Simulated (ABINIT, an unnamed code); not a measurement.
## BaZrO3 (Pm-3m): response to strain, field and displacements

Wanted: the second derivatives of the energy of BaZrO3 (Pm-3m) by strain, field and displacement.

Calculated with ABINIT 10.8.3; DFT LDA, scalar-relativistic, plane waves, PseudoDojo norm-conserving pseudopotentials.

The experiments to compare with:

“EXAFS study of lead-free relaxor ferroelectric BaTi(1-x)Zr(x)O3 at the Zr K-edge” (2006, arxiv:cond-mat/0602127) reports for BaZrO3, cubic perovskite, by X-ray diffraction (solid-state synthesised powder, 300 K): lattice constant a (cubic cell parameter) 4.192 ± 0.001 Å.

“Broadband dielectric spectroscopy of Ba(Zr,Ti)O3: dynamics of relaxors and diffuse ferroelectrics” (2013, arxiv:1312.3131) quotes from earlier work for BaZrO3, cubic perovskite (ceramic, earlier study, 10 K): static dielectric constant (static permittivity) about 40 [polycrystalline ceramic; value quoted from the authors' earlier paper].

“Lattice dynamics and Raman spectrum of BaZrO3 single crystals” (2019, arxiv:1907.02008) quotes from earlier work for BaZrO3, cubic perovskite (polycrystalline, earlier work): infrared mode (TO1 at Gamma, T1u) 116 cm⁻¹ [Literature IR value quoted for comparison; temperature and sample not stated in passage]; infrared mode (TO2 at Gamma, T1u) 214 cm⁻¹ [Literature IR value quoted for comparison; temperature and sample not stated in passage]; infrared mode (TO3 at Gamma, T1u) 520 cm⁻¹ [Literature IR value quoted for comparison; temperature and sample not stated in passage].

## Step 1: Starting point

Symmetry: Pm-3m, No. 221, cubic system. Conventional cell: a = 4.191 Å, b = 4.191 Å, c = 4.191 Å, α = 90.00°, β = 90.00°, γ = 90.00°. Ba has 12 O at 2.96 Å nearest. Nearest to Zr lie 6 O at 2.10 Å. Nearest to O lie 2 Zr at 2.10 Å and 4 Ba at 2.96 Å. Farther neighbours and most contacts between anions are not listed.

## Step 2: A first look

A first run with smearing and empty bands tells whether the crystal has a gap, which decides between fixed occupations and smearing later on.

The input, probe.abi:

```
# ground state
tolvrs 1.0d-08
prtden 1
prtwf 1

# basis, mesh and filling
ecut 44.0
ecutsm 3.0
ngkpt 4 4 4
nshiftk 1
shiftk 0.0 0.0 0.0
istwfk *1
occopt 7
tsmear 0.005
nband 29
nstep 100
diemac 9.0
prtebands 0
prtgsr 0
useylm 1

# cell and atoms
acell 7.920484695 7.920484695 7.920484695
rprim 
    1.0 0.0 0.0
    0.0 1.0 0.0
    0.0 0.0 1.0
ntypat 3
znucl 56 40 8
natom 5
typat 1 2 3 3 3
xred 
    0.0 0.0 0.0
    0.5 0.5 0.5
    0.0 0.5 0.5
    0.5 0.0 0.5
    0.5 0.5 0.0
pp_dirpath "./pseudo"
pseudos "Ba.upf, Zr.upf, O.upf"
```

On the command line:

```
$ OMP_NUM_THREADS=1 mpirun -n 10 abinit probe.abi > probe.log
```

Numbers of over 12 decimals in the logs are rounded to 6 here.

probe.abo, the main output file:

```text
[banners, grids, parts of the stress and lines that vanish by symmetry left out]
- input  file    -> probe.abi
- output file    -> probe.abo
- root for input  files -> probei
[...]
Symmetries : space group Pm -3 m (#221); Bravais cP (primitive cubic)
[...]
mpw =        6968          nfft =      110592          nkpt =          10
[...]
== DATASET  1 ==================================================================
[...]
cutoff_energies: {ecut:  44.0, pawecutdg:  -1.0, }
[...]
ETOT  1  -128.26029347959    -1.283E+02 9.138E-02 1.706E+03
 ETOT  2  -127.14370877717     1.117E+00 3.941E-02 5.226E+03
 ETOT  3  -128.73582948656    -1.592E+00 1.219E-02 1.076E+02
 ETOT  4  -128.75876348007    -2.293E-02 1.085E-02 1.823E+01
 ETOT  5  -128.76158969171    -2.826E-03 4.096E-03 2.498E+00
[...]
ETOT  9  -128.76227638118    -1.140E-08 7.452E-04 4.880E-07
 ETOT 10  -128.76227638131    -1.272E-10 1.859E-04 9.542E-09
 At SCF step   10       vres2   =  9.54E-09 < tolvrs=  1.00E-08 =>converged.
[...]
sigma(1 1)=  1.65873899E-04  sigma(3 2)=  0.00000000E+00
  sigma(2 2)=  1.65873899E-04  sigma(3 1)=  0.00000000E+00
  sigma(3 3)=  1.65873899E-04  sigma(2 1)=  0.00000000E+00
[...]
convergence: {deltae: -1.272E-10, res2:  9.542E-09, residm:  1.859E-04, diffor: null, }
etotal    :  -1.28762276E+02
[...]
sigma(1 1)=  1.65873899E-04  sigma(3 2)=  0.00000000E+00
  sigma(2 2)=  1.65873899E-04  sigma(3 1)=  0.00000000E+00
  sigma(3 3)=  1.65873899E-04  sigma(2 1)=  0.00000000E+00
[...]
- sigma(1 1)=  4.88017858E+00  sigma(3 2)=  0.00000000E+00
- sigma(2 2)=  4.88017858E+00  sigma(3 1)=  0.00000000E+00
- sigma(3 3)=  4.88017858E+00  sigma(2 1)=  0.00000000E+00
[...]
fcart     -0.0000000000E+00 -0.0000000000E+00 -0.0000000000E+00
           strten      1.6587389851E-04  1.6587389851E-04  1.6587389851E-04
================================================================================

[key lines of the parts left out:]
pressure_GPa:  -4.8802E+00
```

Elapsed: 9.5 s, on 10 MPI ranks of Arm Neoverse V2, shared host; 93 s of CPU time.

Read from the output:

```yaml
volume_per_atom: 14.73 Å³
pressure: -4.880 GPa
gap_on_the_k_mesh: 3.104 eV
```

A gap of 3.1 eV opens on this mesh, so the crystal is taken as an insulator.

## Step 3: Relaxation

The harmonic expansion needs vanishing forces, and a free crystal bears no stress, so cell and atoms are brought to rest. Stress is more sensitive to the basis than forces are: the last 3 Ha under the cutoff are smoothed with ecutsm.

The input, relax.abi:

```
# relaxation
ionmov 2
optcell 2
dilatmx 1.08
ntime 40
tolmxf 1.0d-05
tolvrs 1.0d-14
prtwf 0
prtden 0
chksymtnons 0

# basis, mesh and filling
ecut 44.0
ecutsm 3.0
ngkpt 6 6 6
nshiftk 1
shiftk 0.0 0.0 0.0
istwfk *1
occopt 1
nband 20
nstep 100
diemac 9.0
prtebands 0
prtgsr 0
useylm 1

# cell and atoms
acell 7.920484695 7.920484695 7.920484695
rprim 
    1.0 0.0 0.0
    0.0 1.0 0.0
    0.0 0.0 1.0
ntypat 3
znucl 56 40 8
natom 5
typat 1 2 3 3 3
xred 
    0.0 0.0 0.0
    0.5 0.5 0.5
    0.0 0.5 0.5
    0.5 0.0 0.5
    0.5 0.5 0.0
pp_dirpath "./pseudo"
pseudos "Ba.upf, Zr.upf, O.upf"
```

On the command line:

```
$ OMP_NUM_THREADS=1 mpirun -n 16 abinit relax.abi > relax.log
```

relax.abo, the main output file:

```text
[banners, grids, parts of the stress and lines that vanish by symmetry left out]
- input  file    -> relax.abi
- output file    -> relax.abo
- root for input  files -> relaxi
[...]
Symmetries : space group Pm -3 m (#221); Bravais cP (primitive cubic)
[...]
mpw =        8746          nfft =      157464          nkpt =          20
[...]
== DATASET  1 ==================================================================
[...]
-    --> not optimal distribution: autoparal keyword recommended in input file <--
[...]
cutoff_energies: {ecut:  44.0, pawecutdg:  -1.0, }
[...]
ETOT  1  -128.32089738450    -1.283E+02 2.104E-01 1.289E+03
 ETOT  2  -128.45278006115    -1.319E-01 4.065E-03 1.359E+03
 ETOT  3  -128.72819183551    -2.754E-01 2.603E-03 1.914E+02
 ETOT  4  -128.76013497407    -3.194E-02 3.091E-04 1.518E+01
 ETOT  5  -128.76166512530    -1.530E-03 3.342E-05 5.691E+00
[...]
At SCF step   19       vres2   =  8.57E-15 < tolvrs=  1.00E-14 =>converged.
[...]
sigma(1 1)=  1.66737847E-04  sigma(3 2)=  0.00000000E+00
  sigma(2 2)=  1.66737847E-04  sigma(3 1)=  0.00000000E+00
  sigma(3 3)=  1.66737847E-04  sigma(2 1)=  0.00000000E+00
[...]
convergence: {deltae: -1.000E-11, res2:  8.574E-15, residm:  4.092E-19, diffor: null, }
etotal    :  -1.28762645E+02
[...]
ETOT  1  -128.75568709730    -1.288E+02 1.244E-04 9.035E+01
[...]
At SCF step   15       vres2   =  2.91E-16 < tolvrs=  1.00E-14 =>converged.
[...]
sigma(1 1)=  8.58003984E-05  sigma(3 2)=  0.00000000E+00
  sigma(2 2)=  8.58003984E-05  sigma(3 1)=  0.00000000E+00
  sigma(3 3)=  8.58003984E-05  sigma(2 1)=  0.00000000E+00
[...]
convergence: {deltae: -3.695E-13, res2:  2.907E-16, residm:  2.796E-19, diffor: null, }
etotal    :  -1.28763587E+02
[...]
ETOT  1  -128.75559960850    -1.288E+02 1.059E-03 9.654E+01
[...]
At SCF step   13       vres2   =  7.02E-15 < tolvrs=  1.00E-14 =>converged.
[...]
sigma(1 1)= -3.77109397E-06  sigma(3 2)=  0.00000000E+00
  sigma(2 2)= -3.77109397E-06  sigma(3 1)=  0.00000000E+00
  sigma(3 3)= -3.77109397E-06  sigma(2 1)=  0.00000000E+00
[...]
convergence: {deltae: -3.979E-12, res2:  7.019E-15, residm:  9.671E-18, diffor: null, }
etotal    :  -1.28763901E+02
[...]
ETOT  1  -128.76388614029    -1.288E+02 5.025E-10 1.764E-01
[...]
ETOT 12  -128.76390151985     4.604E-12 2.580E-18 1.682E-14
 ETOT 13  -128.76390151986    -9.067E-12 9.938E-20 3.360E-16
 At SCF step   13       vres2   =  3.36E-16 < tolvrs=  1.00E-14 =>converged.
[...]
sigma(1 1)=  7.78086568E-08  sigma(3 2)=  0.00000000E+00
  sigma(2 2)=  7.78086568E-08  sigma(3 1)=  0.00000000E+00
  sigma(3 3)=  7.78086568E-08  sigma(2 1)=  0.00000000E+00
[...]
convergence: {deltae: -9.067E-12, res2:  3.360E-16, residm:  9.938E-20, diffor: null, }
etotal    :  -1.28763902E+02
[...]
At Broyd/MD step   4, gradients are converged :
[...]
sigma(1 1)=  7.78086568E-08  sigma(3 2)=  0.00000000E+00
  sigma(2 2)=  7.78086568E-08  sigma(3 1)=  0.00000000E+00
  sigma(3 3)=  7.78086568E-08  sigma(2 1)=  0.00000000E+00
[...]
- sigma(1 1)=  2.28920972E-03  sigma(3 2)=  0.00000000E+00
- sigma(2 2)=  2.28920972E-03  sigma(3 1)=  0.00000000E+00
- sigma(3 3)=  2.28920972E-03  sigma(2 1)=  0.00000000E+00
[...]
fcart     -0.0000000000E+00 -0.0000000000E+00 -0.0000000000E+00
           strten      7.7808656780E-08  7.7808656780E-08  7.7808656788E-08
================================================================================

[key lines of the parts left out:]
pressure_GPa:  -2.2892E-03
Total energy (etotal) [Ha]= -1.28763901519860E+02
```

Elapsed: 73 s, on 16 MPI ranks.

The steps of the relaxation:

```csv
step,energy less that of the first step (eV),largest force (eV/Å),volume (Å³)
1,0.0000,0.0000,73.63
2,-0.0256,0.0000,72.53
3,-0.0342,0.0000,71.41
4,-0.0342,0.0000,71.46
```

```csv
"conventional cell, symmetrised",before,after,change
a (Å),4.191,4.150,-1.0 %
b (Å),4.191,4.150,-1.0 %
c (Å),4.191,4.150,-1.0 %
volume (Å³/atom),14.73,14.29,-2.9 %
```

Final coordinates:

```cif
data_structure
_symmetry_space_group_name_H-M 'P 1'
_symmetry_Int_Tables_number 1
_cell_length_a 4.1497
_cell_length_b 4.1497
_cell_length_c 4.1497
_cell_angle_alpha 90.000
_cell_angle_beta 90.000
_cell_angle_gamma 90.000
_cell_volume 71.46
loop_
_atom_site_label
_atom_site_type_symbol
_atom_site_fract_x
_atom_site_fract_y
_atom_site_fract_z
_atom_site_occupancy
Ba1 Ba 0.00000 0.00000 0.00000 1
Zr2 Zr 0.50000 0.50000 0.50000 1
O3 O 0.00000 0.50000 0.50000 1
O4 O 0.50000 0.00000 0.50000 1
O5 O 0.50000 0.50000 0.00000 1
```

Read from the output:

```
volume per atom : 14.29 Å³
pressure        : -0.002289 GPa
```

The volume changes by -2.9 % in this run and stands -2.9 % from the first cell.

## Step 4: Self-consistent run for the response

The response is built on these wavefunctions, so the potential is converged far more tightly than an energy would need. The mesh is shifted off Γ, since shifted meshes converge sums over the zone faster. ecutsm smooths the kinetic energy at the cutoff, which the strain response needs since the basis changes with the cell.

The input, gs.abi:

```
# ground state
tolvrs 1.0d-16
prtden 1
prtwf 1

# basis, mesh and filling
ecut 44.0
ecutsm 3.0
ngkpt 6 6 6
nshiftk 1
shiftk 0.5 0.5 0.5
istwfk *1
occopt 1
nband 20
nstep 100
diemac 9.0
prtebands 0
prtgsr 0
useylm 1

# cell and atoms
acell 7.841826724 7.841826724 7.841826724
rprim 
    1.0 0.0 0.0
    0.0 1.0 0.0
    0.0 0.0 1.0
ntypat 3
znucl 56 40 8
natom 5
typat 1 2 3 3 3
xred 
    0.0 0.0 0.0
    0.5 0.5 0.5
    0.0 0.5 0.5
    0.5 0.0 0.5
    0.5 0.5 0.0
pp_dirpath "./pseudo"
pseudos "Ba.upf, Zr.upf, O.upf"
```

On the command line:

```
$ OMP_NUM_THREADS=1 mpirun -n 16 abinit gs.abi > gs.log
```

gs.abo, the main output file:

```text
[banners, grids, parts of the stress and lines that vanish by symmetry left out]
- input  file    -> gs.abi
- output file    -> gs.abo
- root for input  files -> gsi
[...]
Symmetries : space group Pm -3 m (#221); Bravais cP (primitive cubic)
[...]
mpw =        6760          nfft =      110592          nkpt =          10
[...]
== DATASET  1 ==================================================================
[...]
-    --> not optimal distribution: autoparal keyword recommended in input file <--
[...]
cutoff_energies: {ecut:  44.0, pawecutdg:  -1.0, }
[...]
ETOT  1  -128.28565028096    -1.283E+02 1.915E-01 7.730E+02
 ETOT  2  -128.56833357595    -2.827E-01 3.610E-03 6.030E+02
 ETOT  3  -128.73090787628    -1.626E-01 2.116E-03 1.335E+02
 ETOT  4  -128.74983710026    -1.893E-02 4.606E-04 5.924E+01
 ETOT  5  -128.76355428494    -1.372E-02 9.845E-05 1.561E+00
[...]
ETOT 18  -128.76392320674    -5.002E-12 4.136E-19 1.143E-15
 ETOT 19  -128.76392320674    -1.933E-12 3.111E-20 1.184E-17
 At SCF step   19       vres2   =  1.18E-17 < tolvrs=  1.00E-16 =>converged.
[...]
sigma(1 1)=  1.28342547E-07  sigma(3 2)=  0.00000000E+00
  sigma(2 2)=  1.28342547E-07  sigma(3 1)=  0.00000000E+00
  sigma(3 3)=  1.28342547E-07  sigma(2 1)=  0.00000000E+00
[...]
convergence: {deltae: -1.933E-12, res2:  1.184E-17, residm:  3.111E-20, diffor: null, }
etotal    :  -1.28763923E+02
[...]
sigma(1 1)=  1.28342547E-07  sigma(3 2)=  0.00000000E+00
  sigma(2 2)=  1.28342547E-07  sigma(3 1)=  0.00000000E+00
  sigma(3 3)=  1.28342547E-07  sigma(2 1)=  0.00000000E+00
[...]
- sigma(1 1)=  3.77596810E-03  sigma(3 2)=  0.00000000E+00
- sigma(2 2)=  3.77596810E-03  sigma(3 1)=  0.00000000E+00
- sigma(3 3)=  3.77596810E-03  sigma(2 1)=  0.00000000E+00
[...]
fcart     -0.0000000000E+00 -0.0000000000E+00 -0.0000000000E+00
           strten      1.2834254700E-07  1.2834254698E-07  1.2834254698E-07
================================================================================

[key lines of the parts left out:]
pressure_GPa:  -3.7760E-03
```

Elapsed: 10 s, on 16 MPI ranks.

This step gave:

* pressure: -0.003776 GPa

The cell stands at -0.0038 GPa, close enough for phonons.

## Step 5: The gap at rest

Empty bands on the ground state's density check that the gap assumed so far is there in this cell.

The input, gap.abi:

```
# empty bands on the ground state's density
iscf -2
getden_filepath "gso_DEN"
tolwfr 1.0d-12
nbdbuf 2
prtwf 0

# basis, mesh and filling
ecut 44.0
ecutsm 3.0
ngkpt 6 6 6
nshiftk 1
shiftk 0.0 0.0 0.0
istwfk *1
occopt 1
nband 24
nstep 100
diemac 9.0
prtebands 0
prtgsr 0
useylm 1

# cell and atoms
acell 7.841826724 7.841826724 7.841826724
rprim 
    1.0 0.0 0.0
    0.0 1.0 0.0
    0.0 0.0 1.0
ntypat 3
znucl 56 40 8
natom 5
typat 1 2 3 3 3
xred 
    0.0 0.0 0.0
    0.5 0.5 0.5
    0.0 0.5 0.5
    0.5 0.0 0.5
    0.5 0.5 0.0
pp_dirpath "./pseudo"
pseudos "Ba.upf, Zr.upf, O.upf"
```

On the command line:

```
$ OMP_NUM_THREADS=1 mpirun -n 16 abinit gap.abi > gap.log
```

gap.abo, the main output file:

```text
[banners, grids, parts of the stress and lines that vanish by symmetry left out]
- input  file    -> gap.abi
- output file    -> gap.abo
- root for input  files -> gapi
[...]
Symmetries : space group Pm -3 m (#221); Bravais cP (primitive cubic)
[...]
mpw =        6776          nfft =      110592          nkpt =          20
[...]
== DATASET  1 ==================================================================
[...]
-    --> not optimal distribution: autoparal keyword recommended in input file <--
[...]
cutoff_energies: {ecut:  44.0, pawecutdg:  -1.0, }
[...]
-outvars: echo values of variables after computation
            acell      7.8418267240E+00  7.8418267240E+00  7.8418267240E+00 Bohr
================================================================================
```

It took 12 s on 16 MPI ranks.

Read from the output:

```yaml
gap_on_the_k_mesh: 3.173 eV
```

In this cell the gap on the mesh is 3.2 eV, indirect (smallest direct 3.3 eV), so fixed occupations hold.

(Part 1 of 4 ends here.)

[Host names and launcher messages were left out of these logs when they were recorded.]

[Logs are printed without paths, hosts, clocks, repeated set-up lines and the standing remarks that a program may print on its own settings, such as how far it seeks lower states.]

[Hosts, paths, dates, database ids (printed as entryN), source tags and the programs' standing remarks are cut or masked in the printed files.]
